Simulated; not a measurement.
## EuO: parallel and opposed starts

Wanted: the moments of EuO and the energy of each order that was tried.

Main program and level: unnamed code; PBEsol with U = 6 eV on Eu f; plane-wave spin-polarised DFT, collinear, default PAW files, self-consistent single point.

Most raw output is cut from this account.

## 1. The structure

It takes space group Fm-3m (No. 225, cubic). Conventional cell: a = 5.144 Å, b = 5.144 Å, c = 5.144 Å, α = 90.00°, β = 90.00°, γ = 90.00°. Nearest to Eu lie 6 O at 2.57 Å. Nearest to O lie 6 Eu at 2.57 Å. Farther neighbours and most contacts between anions are not listed.

Coordinates:

```cif
data_structure
_symmetry_space_group_name_H-M 'P 1'
_symmetry_Int_Tables_number 1
_cell_length_a 3.6373
_cell_length_b 3.6373
_cell_length_c 3.6373
_cell_angle_alpha 60.000
_cell_angle_beta 60.000
_cell_angle_gamma 60.000
_cell_volume 34.03
loop_
_atom_site_label
_atom_site_type_symbol
_atom_site_fract_x
_atom_site_fract_y
_atom_site_fract_z
_atom_site_occupancy
Eu1 Eu 0.00000 0.00000 0.00000 1
O2 O 0.50000 0.50000 0.50000 1
```

## 2. Start 1: ferro +

The first start has every moment pointing the same way.

input.yaml

```yaml
crystal:
  lattice:
    - [0.0, 2.57195, 2.57195]
    - [2.57195, 0.0, 2.57195]
    - [2.57195, 2.57195, 0.0]
  atoms:
    - { symbol: Eu, position: [0.0, 0.0, 0.0], spin: 7.0 }
    - { symbol: O, position: [0.5, 0.5, 0.5] }
magnetization:
  spin_polarized: true
kpoints:
  mp_grid: { grid: [10, 10, 10] }
hamiltonian:
  xc: pbesol
  hubbard:
    sites: [{ species: Eu, l: f, u_eff: 6.0 }]
    projectors: ortho-atomic
scf:
  occupations: { method: fermi_dirac, width: 0.05 }
  lower_state_search: "off"
checkpoint:
  write: ground.run
  compress: false
  write_wavefunctions: false
  write_every: 100000
```

Command:

```
dft run input.yaml --threads 4 --pin off --max-ram 8192MiB --backend cpu --events-out ev --progress --plain --runs-dir out
```

Run time: 2.4 s. Hardware: 4 threads of Arm Neoverse N1, shared host; peak memory 0.33 GiB; 7.8 s of CPU time.

Site moment by atom:

```csv
atom,site moment (μB)
Eu1,6.76
O2,-0.09
```

The run ends ferromagnetic, with moments up to 6.76 μB.

## 3. Order 2, typed as antiferro q=(0,1/2,1/2) +−

Wavevectors q are in fractions of the reciprocal vectors of the first cell as typed.

Now an order with opposed moments, at the same cutoff and smearing.

The cell is doubled to 4 atoms to hold this order.

input.yaml, the sections that differ from step 2:

```yaml
crystal:
  lattice:
    - [0.0, 2.57195, 2.57195]
    - [5.1439, 0.0, 5.1439]
    - [5.1439, 2.57195, 2.57195]
  atoms:
    - { symbol: Eu, position: [0.0, 0.0, 0.0], spin: 7.0 }
    - { symbol: Eu, position: [0.0, 0.5, 0.0], spin: -7.0 }
    - { symbol: O, position: [0.5, 0.0, 0.5] }
    - { symbol: O, position: [0.5, 0.5, 0.5] }
kpoints:
  mp_grid: { grid: [10, 5, 10] }
output:
  write_density: true
  write_potential: true
  elf: true
  volumetric_format: npy
# magnetization, hamiltonian, scf, checkpoint: as in step 2
```

The job ended after 8.4 s (4 threads; peak memory 0.58 GiB).

Site moment by atom:

```csv
atom,site moment (μB)
Eu1,6.74
Eu2,-6.74
O3,0.03
O4,-0.03
```

The run ends antiferromagnetic, with moments up to 6.74 μB, 12.0 meV an atom above the first run in free energy.

## 4. Start 3: antiferro q=(0,0,1/2) +−

The density is converged from the given moments; the state reached depends on that start.

The cell is doubled to 4 atoms to hold this order.

This run holds the same structure in another cell (b 7.275 → 3.637 Å, c 6.300 → 7.275 Å, α 30.0 → 60.0°, β 54.7 → 60.0°).

input.yaml, the sections that differ from step 3:

```yaml
crystal:
  lattice:
    - [0.0, 2.57195, 2.57195]
    - [2.57195, 0.0, 2.57195]
    - [5.1439, 5.1439, 0.0]
  atoms:
    - { symbol: Eu, position: [0.0, 0.0, 0.0], spin: 7.0 }
    - { symbol: Eu, position: [0.0, 0.0, 0.5], spin: -7.0 }
    - { symbol: O, position: [0.5, 0.5, 0.25] }
    - { symbol: O, position: [0.5, 0.5, 0.75] }
kpoints:
  mp_grid: { grid: [10, 10, 5] }
# magnetization, hamiltonian, scf, checkpoint: as in step 3
# output: removed
```

The job ended after 6.3 s (4 threads; peak memory 0.54 GiB; 23 s of CPU time).

Site moment by atom:

```csv
atom,site moment (μB)
Eu1,6.75
Eu2,-6.75
O3,0.00
O4,0.00
```

The run ends antiferromagnetic, with moments up to 6.75 μB, 11.4 meV an atom above the first run in free energy.

## 5. The states side by side

Lowest of the starts tried; no proof of the ground state. Ranking, by row:

```csv
typed order,final state,order kept,energy over the lowest (meV an atom),energy (meV a magnetic atom),largest moment (μB),net moment (μB a cell),atoms
ferro +,ferromagnetic,yes,0,0,6.755,7,2
"antiferro q=(0,0,1/2) +-",antiferromagnetic,yes,11.43,22.86,6.746,0,4
"antiferro q=(0,1/2,1/2) +-",antiferromagnetic,yes,11.99,23.99,6.741,0,4
```

## 6. Do the couplings give these energies?

Couplings from a run on the lowest state (constrained moments), the nearest shells, then any above a tenth of the largest J:

```csv
pair,distance (Å),mean J (meV),range within the shell (meV)
Eu–Eu,3.64,1.49,0
Eu–Eu,5.14,0.410,0
Eu–Eu,6.30,0.0154,0
Eu–Eu,7.27,0.0152,0
Eu–Eu,8.13,0.0156,0
Eu–Eu,8.91,7.0e-5,0
Eu–Eu,9.62,0.0012,0
Eu–Eu,10.29,0.00565,0
```

With E = −Σ J e·e over ordered pairs, summed pair by pair out to 10.91 Å, the orders cost (meV a magnetic atom):

```csv
typed order,self-consistent,from the couplings
ferro +,0.0,0.0
"antiferro q=(0,0,1/2) +-",22.9,23.7
"antiferro q=(0,1/2,1/2) +-",24.0,25.0
```

## 7. What came out

```yaml
lowest_state_found: ferromagnetic (typed ferro +)
largest_site_moment_in_that_state: 6.76 μB
net_moment_a_cell_in_that_state: 7 μB
next_state: antiferromagnetic, 22.9 meV a magnetic atom higher
```

**Reading.** Of the runs that finished, the ferromagnetic state from the start «ferro +» lies lowest, with moments up to 6.76 μB, 23 meV a magnetic atom below the next, an antiferromagnetic state. The moments on Eu change by no more than 1 % between the orders, so they keep their size. The couplings rank the orders as the self-consistent runs do; the largest miss is 1.02 meV, on an order at 24.0 meV.

To bear in mind: Only 3 distinct end states were reached, which is no proof of the ground state: further patterns and wavevectors are not in the ranking. The cell is a database entry; whether it is the phase that this substance takes at low temperature was not checked, so the results belong to this structure alone. The program's own search for lower states was off in the run that this rests on. The 4f shell is half filled, so it carries no orbital moment to first order.

[Logs and program files are shortened in this print: banners, set-up blocks, solver, clock and traceback lines can be left out without a mark of their own.]

[Logs are printed without paths, hosts, clocks, repeated set-up lines and the standing remarks that a program may print on its own settings, such as how far it seeks lower states.]

[Hosts, paths, dates, database ids (printed as entryN), source tags and the programs' standing remarks are cut or masked in the printed files.]

[Where a cell is said to come from a database of computed structures, the database is the Materials Project.]
